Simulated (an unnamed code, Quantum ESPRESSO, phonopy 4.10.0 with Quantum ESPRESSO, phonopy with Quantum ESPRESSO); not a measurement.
## BiBrO (P4/nmm): what a setting does to phonons from forces

Wanted: convergence of finite-displacement phonons of BiBrO (P4/nmm).

Method: DFT LDA, scalar-relativistic, plane waves, PseudoDojo norm-conserving pseudopotentials (first level), in Quantum ESPRESSO 7.5.

This is a report of a sequence of runs, with most program output left out.

The database entry behind the starting cell differs from later determinations by our own check (0.1 to 0.3 % short, probably kX units), so it need not match the best structure at ambient conditions.

## (1) The structure

The structure is tetragonal, space group P4/nmm (No. 129). The conventional cell has a = 3.916 Å, b = 3.916 Å, c = 8.077 Å, α = 90.00°, β = 90.00°, γ = 90.00°. Nearest to Bi lie 4 O at 2.32 Å and 4 Br at 3.18 Å. Br has 4 Bi at 3.18 Å nearest. Nearest to O lie 4 Bi at 2.32 Å. Farther neighbours and most contacts between anions are not listed.

## (2) A first look

A cheap run with smearing and empty bands tells whether the crystal has a gap, which sets the smearing width and the k meshes later on.

This step: DFT LDA, scalar-relativistic, plane waves, PAW; PAW set soft_1 (unnamed code).

The input, input.yaml:

```yaml
crystal:
  lattice:
    - [3.916, 0.0, 0.0]
    - [0.0, 3.916, 0.0]
    - [0.0, 0.0, 8.077]
  atoms:
    - { symbol: Bi, position: [0.0, 0.5, 0.154] }
    - { symbol: Bi, position: [0.5, 0.0, 0.846] }
    - { symbol: Br, position: [0.0, 0.5, 0.653] }
    - { symbol: Br, position: [0.5, 0.0, 0.347] }
    - { symbol: O, position: [0.0, 0.0, 0.0] }
    - { symbol: O, position: [0.5, 0.5, 0.0] }
kpoints:
  mp_grid: { grid: [6, 6, 2] }
hamiltonian:
  xc: lda
  pseudopotentials: { kind: paw, paw: { folder: soft_1 }, xc_functional: pbe }
scf:
  occupations: { method: gaussian, width: 0.1 }
output:
  forces: true
  stress: true
  eigenvalues: true
```

Launch:

```console
$ dft run input.yaml --threads 4 --pin off --max-ram 9216MiB --backend cpu --events-out ev --progress --plain --runs-dir out
```

It took 2.2 s on 4 threads of AMD EPYC 7B13 (Zen 3), shared host; peak memory 0.48 GiB.

Numbers from this step:

* pressure: -2.585 GPa
* gap on the k-mesh: 2.116 eV
* volume per atom: 20.64 Å³

A gap of 2.1 eV opens on this mesh, so the crystal is taken as an insulator; the start stands at -2.6 GPa.

## (3) The level's own cell, Quantum ESPRESSO LDA

A level has its own equilibrium cell, which is sought here. Plane waves with PseudoDojo NC potentials: the basis doesn't move with the atoms and converges with the cutoff.

This step: DFT LDA, scalar-relativistic, plane waves, PseudoDojo norm-conserving pseudopotentials (Quantum ESPRESSO 7.5).

The input, relax.py:

```python
import os
import numpy as np
from ase.io import read, write
from ase.calculators.espresso import Espresso, EspressoProfile
from ase.constraints import FixSymmetry
from ase.optimize import BFGS
from ase.filters import FrechetCellFilter

def calculator(label):
    return Espresso(profile=EspressoProfile(command='mpirun -n 4 pw.x -nk 4', pseudo_dir=os.path.abspath('pseudo')), directory=label,
                    pseudopotentials={'Bi': 'Bi.upf', 'Br': 'Br.upf', 'O': 'O.upf'}, kpts=(6, 6, 4),
                    input_data=dict(ecutwfc=88.0, ecutrho=352.0, occupations='smearing', smearing='gaussian', degauss=0.002, conv_thr=1e-10,
                                    mixing_beta=0.7, electron_maxstep=200, tprnfor=True, tstress=True))

atoms = read('POSCAR')
atoms.set_constraint(FixSymmetry(atoms, symprec=1e-3))
atoms.calc = calculator('relax')
opt = BFGS(FrechetCellFilter(atoms), trajectory='relax.traj')
if not opt.run(fmax=0.002, steps=80):
    raise RuntimeError('relaxation not converged')
print('cell', atoms.cell.cellpar().round(4), 'volume per atom', round(atoms.get_volume() / len(atoms), 4))
```

The input, POSCAR:

```
Bi Br O 
 1.0000000000000000
     3.9159999999999999    0.0000000000000000    0.0000000000000000
     0.0000000000000000    3.9159999999999999    0.0000000000000000
     0.0000000000000000    0.0000000000000000    8.0770000000000000
 Bi  Br  O  
   2   2   2
Direct
  0.0000000000000000  0.4999999999999999  0.1540000000000000
  0.4999999999999999  0.0000000000000000  0.8460000000000000
  0.0000000000000000  0.4999999999999999  0.6530000000000000
  0.4999999999999999  0.0000000000000000  0.3470000000000000
  0.0000000000000000  0.0000000000000000  0.0000000000000000
  0.4999999999999999  0.4999999999999999  0.0000000000000000
```

Launch:

```console
$ python relax.py
```

The run was cut off at its time limit.

No relaxed cell came of it, so the runs below take the starting cell.

## (4) Atoms to rest in the given cell, Quantum ESPRESSO LDA

The cell is kept, and the atoms are brought to rest at this level, so that the force constants belong to its own geometry. 

The input, relax.py:

```python
import os
import numpy as np
from ase.io import read, write
from ase.calculators.espresso import Espresso, EspressoProfile
from ase.constraints import FixSymmetry
from ase.optimize import BFGS

def calculator(label):
    return Espresso(profile=EspressoProfile(command='mpirun -n 4 pw.x -nk 4', pseudo_dir=os.path.abspath('pseudo')), directory=label,
                    pseudopotentials={'Bi': 'Bi.upf', 'Br': 'Br.upf', 'O': 'O.upf'}, kpts=(6, 6, 4),
                    input_data=dict(ecutwfc=72.0, ecutrho=288.0, occupations='smearing', smearing='gaussian', degauss=0.002, conv_thr=1e-10,
                                    mixing_beta=0.7, electron_maxstep=200, tprnfor=True, tstress=False))

atoms = read('POSCAR')
atoms.set_constraint(FixSymmetry(atoms, symprec=1e-3))
atoms.calc = calculator('relax')
opt = BFGS(atoms, trajectory='relax.traj')
if not opt.run(fmax=0.002, steps=80):
    raise RuntimeError('relaxation not converged')
print('cell', atoms.cell.cellpar().round(4), 'volume per atom', round(atoms.get_volume() / len(atoms), 4))
```

POSCAR is that of step 3.

Launch:

```console
$ python relax.py
```

The steps of the relaxation:

| step | energy less that of the first step (eV) | largest force (eV/Å) |
| --- | --- | --- |
| 1 | 0.0000 | 0.1865 |
| 2 | -0.0010 | 0.1754 |
| 3 | -0.0085 | 0.1131 |
| 4 | -0.0089 | 0.0920 |
| 5 | -0.0094 | 0.0054 |
| 6 | -0.0094 | 0.0005 |

The atoms that moved most (Å):

| atom | dx | dy | dz | length |
| --- | --- | --- | --- | --- |
| Br3 | 0.000 | 0.000 | 0.051 | 0.051 |
| Br4 | 0.000 | 0.000 | -0.051 | 0.051 |
| Bi2 | 0.000 | 0.000 | 0.006 | 0.006 |
| Bi1 | 0.000 | 0.000 | -0.006 | 0.006 |

The relaxed structure:

```cif
data_structure
_symmetry_space_group_name_H-M 'P 1'
_symmetry_Int_Tables_number 1
_cell_length_a 3.9160
_cell_length_b 3.9160
_cell_length_c 8.0770
_cell_angle_alpha 90.000
_cell_angle_beta 90.000
_cell_angle_gamma 90.000
_cell_volume 123.86
loop_
_atom_site_label
_atom_site_type_symbol
_atom_site_fract_x
_atom_site_fract_y
_atom_site_fract_z
_atom_site_occupancy
Bi1 Bi 0.00000 0.50000 0.15325 1
Bi2 Bi 0.50000 0.00000 0.84675 1
Br3 Br 0.00000 0.50000 0.65934 1
Br4 Br 0.50000 0.00000 0.34066 1
O5 O 0.00000 0.00000 0.00000 1
O6 O 0.50000 0.50000 0.00000 1
```

The free energy falls by 1.6 meV an atom, and the optimiser's largest gradient ends at 4.7e-4 eV/Å.

## (5) Forces on displaced atoms, shift 0.001 Å

At the zone centre all cells move alike, so single atoms of the unit cell are moved, by 0.001 Å along the few directions that symmetry leaves unlike.

The input, forces.py:

```python
import os
import numpy as np
from ase.io import read, write
from ase.calculators.espresso import Espresso, EspressoProfile
from glob import glob

def calculator(label):
    return Espresso(profile=EspressoProfile(command='mpirun -n 4 pw.x -nk 4', pseudo_dir=os.path.abspath('pseudo')), directory=label,
                    pseudopotentials={'Bi': 'Bi.upf', 'Br': 'Br.upf', 'O': 'O.upf'}, kpts=(6, 6, 4),
                    input_data=dict(ecutwfc=72.0, ecutrho=288.0, occupations='smearing', smearing='gaussian', degauss=0.002, conv_thr=1e-10,
                                    mixing_beta=0.7, electron_maxstep=200, tprnfor=True, tstress=False))

forces = []
for name in sorted(glob('POSCAR-*')):
    atoms = read(name, format='vasp')
    atoms.calc = calculator(name.replace('POSCAR', 'disp'))
    forces.append(atoms.get_forces())
    print(name, 'energy', round(atoms.get_potential_energy(), 6), 'eV  largest force', round(float(abs(forces[-1]).max()), 5), 'eV/A', flush=True)
np.save('forces.npy', np.array(forces))
```

The input, POSCAR:

```
Bi Br O 
 1.0000000000000000
     3.9159999999999999    0.0000000000000000    0.0000000000000000
     0.0000000000000000    3.9159999999999999    0.0000000000000000
     0.0000000000000000    0.0000000000000000    8.0770000000000000
 Bi  Br  O  
   2   2   2
Direct
  0.0000000000000000  0.4999999999999999  0.1532528000000000
  0.4999999999999999  0.0000000000000000  0.8467472000000000
  0.0000000000000000  0.4999999999999999  0.6593404000000002
  0.4999999999999999  0.0000000000000000  0.3406596000000000
  0.0000000000000000  0.0000000000000000  0.0000000000000000
  0.4999999999999999  0.4999999999999999  0.0000000000000000
```

The input, displace.py:

```python
import phonopy
from phonopy.interface.calculator import read_crystal_structure, write_supercells_with_displacements

cell, info = read_crystal_structure('POSCAR', interface_mode='vasp')
ph = phonopy.Phonopy(cell, supercell_matrix=[1, 1, 1], primitive_matrix='P')
ph.generate_displacements(distance=0.001)
write_supercells_with_displacements('vasp', ph.supercell, ph.supercells_with_displacements)
ph.save('phonopy_disp.yaml')
print(len(ph.supercells_with_displacements), 'displaced supercells of', len(ph.supercell), 'atoms')
```

Launch:

```console
$ python displace.py
$ python forces.py
```

The largest force components lie between 0.0024 and 0.013 eV/Å; forces this small want a tight SCF.

## (6) Force constants by phonopy, shift 0.001 Å

Forces over shifts give the constants, symmetry fills in the rest, and the drift of the forces is removed so that the acoustic modes vanish at Γ.

The input, phonons.py:

```python
import numpy as np
import phonopy

ph = phonopy.load('phonopy_disp.yaml', produce_fc=False, is_nac=False)
f = np.load('forces.npy')
ph.forces = f - f.mean(axis=1, keepdims=True)
ph.produce_force_constants()
ph.symmetrize_force_constants()
ph.run_qpoints([[0, 0, 0]])
print('THz', np.round(ph.qpoints.frequencies[0], 3))
ph.set_irreps([0, 0, 0], degeneracy_tolerance=0.05)
ph.show_irreps()
```

Launch:

```console
$ python phonons.py
```

Numbers from this step:

- highest optical zone-centre mode (no LO-TO term): 458.1 cm⁻¹
- lowest optical zone-centre mode: 64.76 cm⁻¹

No LO-TO term; unit eigenvectors of the mass-weighted matrix. Modes at Γ, with each element's share of the kinetic energy:

| mode | frequency (cm⁻¹) | Bi % | Br % | O % |
| --- | --- | --- | --- | --- |
| 1 | 0.0 | 69 | 26 | 5 |
| 2 | 0.0 | 69 | 26 | 5 |
| 3 | 0.0 | 69 | 26 | 5 |
| 4 | 64.8 | 29 | 71 | 0 |
| 5 | 64.8 | 29 | 71 | 0 |
| 6 | 72.0 | 100 | 0 | 0 |
| 7 | 72.0 | 100 | 0 | 0 |
| 8 | 85.0 | 0 | 100 | 0 |
| 9 | 85.0 | 0 | 100 | 0 |
| 10 | 100.8 | 27 | 73 | 0 |
| 11 | 105.8 | 15 | 85 | 0 |
| 12 | 159.2 | 85 | 15 | 0 |
| 13 | 282.6 | 3 | 3 | 95 |
| 14 | 282.6 | 3 | 3 | 95 |
| 15 | 382.9 | 0 | 0 | 100 |
| 16 | 426.9 | 0 | 0 | 100 |
| 17 | 426.9 | 0 | 0 | 100 |
| 18 | 458.1 | 5 | 1 | 94 |

Displacements in mode 5 (64.8 cm⁻¹), the largest set to 1:
```
Bi1 -0.39  0.00  0.00
Bi2 -0.39  0.00  0.00
Br3  1.00 -0.01  0.00
Br4  1.00 -0.01  0.00
O5   0.11  0.00  0.00
O6   0.11  0.00  0.00
```

Displacements in mode 8 (85.0 cm⁻¹), the largest set to 1:
```
Bi1  0.03  0.00  0.00
Bi2 -0.03  0.00  0.00
Br3  1.00  0.00  0.00
Br4 -1.00  0.00  0.00
O5   0.08  0.00  0.00
O6  -0.08  0.00  0.00
```

The lowest optical mode at Γ lies at 65 cm⁻¹.

## (7) Relaxing the atoms, Quantum ESPRESSO LDA

relax.py is that of step 4.

POSCAR is that of step 5.

Launch:

```console
$ python relax.py
```

No atom moved by 0.005 Å in the relaxation.

The free energy falls by 0.0 meV an atom, and the optimiser's largest gradient ends at 4.7e-4 eV/Å.

## (8) Displaced cells, shift 0.005 Å

A small shift can drown in the noise of the forces and a large one picks up anharmonic terms, so the shift is scanned.

forces.py is that of step 5.

POSCAR is that of step 7.

displace.py: that of step 5 with these lines changed.

```diff
@@ -5,3 +5,3 @@
 ph = phonopy.Phonopy(cell, supercell_matrix=[1, 1, 1], primitive_matrix='P')
-ph.generate_displacements(distance=0.001)
+ph.generate_displacements(distance=0.005)
 write_supercells_with_displacements('vasp', ph.supercell, ph.supercells_with_displacements)
```

Launch:

```console
$ python displace.py
$ python forces.py
```

Hardware: 4 MPI ranks.

The largest force components lie between 0.014 and 0.063 eV/Å.

## (9) From forces to phonons, shift 0.005 Å

phonons.py is that of step 6.

Launch:

```console
$ python phonons.py
```

The highest optical mode goes from 458.1 cm⁻¹ in the first run to 458.1 cm⁻¹ in the same cell.

## (10) Side by side: Quantum ESPRESSO LDA PseudoDojo 72, shift 0.001 A and Quantum ESPRESSO LDA PseudoDojo 72, shift 0.005 A

Modes are matched by rank at each shared wavevector, so modes of unlike symmetry can be paired where their order differs.

Numbers from this step:

```yaml
root_mean_square_difference: 0.08 cm⁻¹
largest_difference: 0.29 cm⁻¹
```

The 12 of 15 modes that differ most. Frequencies side by side:

| q (reciprocal lattice) | mode | Quantum ESPRESSO LDA PseudoDojo 72, shift 0.001 A (cm⁻¹) | Quantum ESPRESSO LDA PseudoDojo 72, shift 0.005 A (cm⁻¹) |
| --- | --- | --- | --- |
| 0 0 0 | 4 | 64.76 | 64.76 |
| 0 0 0 | 6 | 71.95 | 71.98 |
| 0 0 0 | 7 | 71.95 | 71.98 |
| 0 0 0 | 8 | 85.05 | 85.06 |
| 0 0 0 | 9 | 85.05 | 85.06 |
| 0 0 0 | 10 | 100.8 | 100.8 |
| 0 0 0 | 11 | 105.8 | 105.8 |
| 0 0 0 | 12 | 159.2 | 159.5 |
| 0 0 0 | 15 | 382.9 | 382.9 |
| 0 0 0 | 16 | 426.9 | 427 |
| 0 0 0 | 17 | 426.9 | 427 |
| 0 0 0 | 18 | 458.1 | 458.1 |

The largest difference on the solved modes is 0.29 cm⁻¹, 0.063 % of the first level's highest frequency.

## (11) Relaxing the atoms, Quantum ESPRESSO LDA

relax.py is that of step 7.

POSCAR is that of step 8.

Launch:

```console
$ python relax.py
```

Hardware: 4 MPI ranks.

No atom moved by 0.005 Å in the relaxation.

The free energy falls by 0.0 meV an atom, and the optimiser's largest gradient ends at 4.7e-4 eV/Å.

## (12) Forces on displaced atoms, shift 0.05 Å

forces.py is that of step 8.

POSCAR is that of step 11.

displace.py: that of step 8 with these lines changed.

```diff
@@ -5,3 +5,3 @@
 ph = phonopy.Phonopy(cell, supercell_matrix=[1, 1, 1], primitive_matrix='P')
-ph.generate_displacements(distance=0.005)
+ph.generate_displacements(distance=0.05)
 write_supercells_with_displacements('vasp', ph.supercell, ph.supercells_with_displacements)
```

Launch:

```console
$ python displace.py
$ python forces.py
```

The largest force components lie between 0.14 and 0.64 eV/Å.

## (13) From forces to phonons, shift 0.05 Å

phonons.py is that of step 9.

Launch:

```console
$ python phonons.py
```

The highest optical mode goes from 458.1 cm⁻¹ in the first run to 458.1 cm⁻¹ in the same cell.

## (14) The two compared: Quantum ESPRESSO LDA PseudoDojo 72, shift 0.001 A and Quantum ESPRESSO LDA PseudoDojo 72, shift 0.05 A

Modes are paired by rank here, not by symmetry.

Numbers from this step:

* root-mean-square difference: 0.63 cm⁻¹
* largest difference: 1.35 cm⁻¹

The 12 of 15 modes that differ most. Frequencies side by side:

| q (reciprocal lattice) | mode | Quantum ESPRESSO LDA PseudoDojo 72, shift 0.001 A (cm⁻¹) | Quantum ESPRESSO LDA PseudoDojo 72, shift 0.05 A (cm⁻¹) |
| --- | --- | --- | --- |
| 0 0 0 | 4 | 64.76 | 65.29 |
| 0 0 0 | 5 | 64.76 | 65.29 |
| 0 0 0 | 6 | 71.95 | 72.48 |
| 0 0 0 | 7 | 71.95 | 72.48 |
| 0 0 0 | 8 | 85.05 | 85.31 |
| 0 0 0 | 9 | 85.05 | 85.31 |
| 0 0 0 | 10 | 100.8 | 100.9 |
| 0 0 0 | 12 | 159.2 | 159.4 |
| 0 0 0 | 13 | 282.6 | 284 |
| 0 0 0 | 14 | 282.6 | 284 |
| 0 0 0 | 16 | 426.9 | 427.6 |
| 0 0 0 | 17 | 426.9 | 427.6 |

The largest difference on the solved modes is 1.35 cm⁻¹, 0.29 % of the first level's highest frequency.

## (15) Relaxing the atoms, Quantum ESPRESSO LDA

relax.py is that of step 11.

POSCAR is that of step 12.

Launch:

```console
$ python relax.py
```

No atom moved by 0.005 Å in the relaxation.

The free energy falls by 0.0 meV an atom, and the optimiser's largest gradient ends at 4.7e-4 eV/Å.

## (16) Forces on displaced atoms, shift 0.1 Å

forces.py is that of step 12.

POSCAR is that of step 15.

displace.py: that of step 12 with these lines changed.

```diff
@@ -5,3 +5,3 @@
 ph = phonopy.Phonopy(cell, supercell_matrix=[1, 1, 1], primitive_matrix='P')
-ph.generate_displacements(distance=0.05)
+ph.generate_displacements(distance=0.1)
 write_supercells_with_displacements('vasp', ph.supercell, ph.supercells_with_displacements)
```

Launch:

```console
$ python displace.py
$ python forces.py
```

The largest force components lie between 0.28 and 1.3 eV/Å.

## (17) Force constants by phonopy, shift 0.1 Å

phonons.py is that of step 13.

Launch:

```console
$ python phonons.py
```

The highest optical mode goes from 458.1 cm⁻¹ in the first run to 458.1 cm⁻¹ in the same cell.

## (18) Side by side: Quantum ESPRESSO LDA PseudoDojo 72, shift 0.001 A and Quantum ESPRESSO LDA PseudoDojo 72, shift 0.1 A

Worked out from the results:

```
root-mean-square difference : 2.53 cm⁻¹
largest difference          : 5.44 cm⁻¹
```

The 12 of 15 modes that differ most. Frequencies side by side:

| q (reciprocal lattice) | mode | Quantum ESPRESSO LDA PseudoDojo 72, shift 0.001 A (cm⁻¹) | Quantum ESPRESSO LDA PseudoDojo 72, shift 0.1 A (cm⁻¹) |
| --- | --- | --- | --- |
| 0 0 0 | 4 | 64.76 | 66.88 |
| 0 0 0 | 5 | 64.76 | 66.88 |
| 0 0 0 | 6 | 71.95 | 74 |
| 0 0 0 | 7 | 71.95 | 74 |
| 0 0 0 | 8 | 85.05 | 86.12 |
| 0 0 0 | 9 | 85.05 | 86.12 |
| 0 0 0 | 10 | 100.8 | 101 |
| 0 0 0 | 12 | 159.2 | 159.4 |
| 0 0 0 | 13 | 282.6 | 288.1 |
| 0 0 0 | 14 | 282.6 | 288.1 |
| 0 0 0 | 16 | 426.9 | 429.8 |
| 0 0 0 | 17 | 426.9 | 429.8 |

The largest difference on the solved modes is 5.4 cm⁻¹, 1.2 % of the first level's highest frequency, between 283 and 288 cm⁻¹ as paired by rank.

## (19) Relaxing the atoms, Quantum ESPRESSO LDA

relax.py is that of step 15.

POSCAR is that of step 16.

Launch:

```console
$ python relax.py
```

Hardware: 4 MPI ranks.

(Continued in part 2 of 2.)

[Host names and launcher messages were left out of these logs when they were recorded.]

[Logs are printed without paths, hosts, clocks, repeated set-up lines and the standing remarks that a program may print on its own settings, such as how far it seeks lower states.]

[Hosts, paths, dates, database ids (printed as entryN), source tags and the programs' standing remarks are cut or masked in the printed files.]
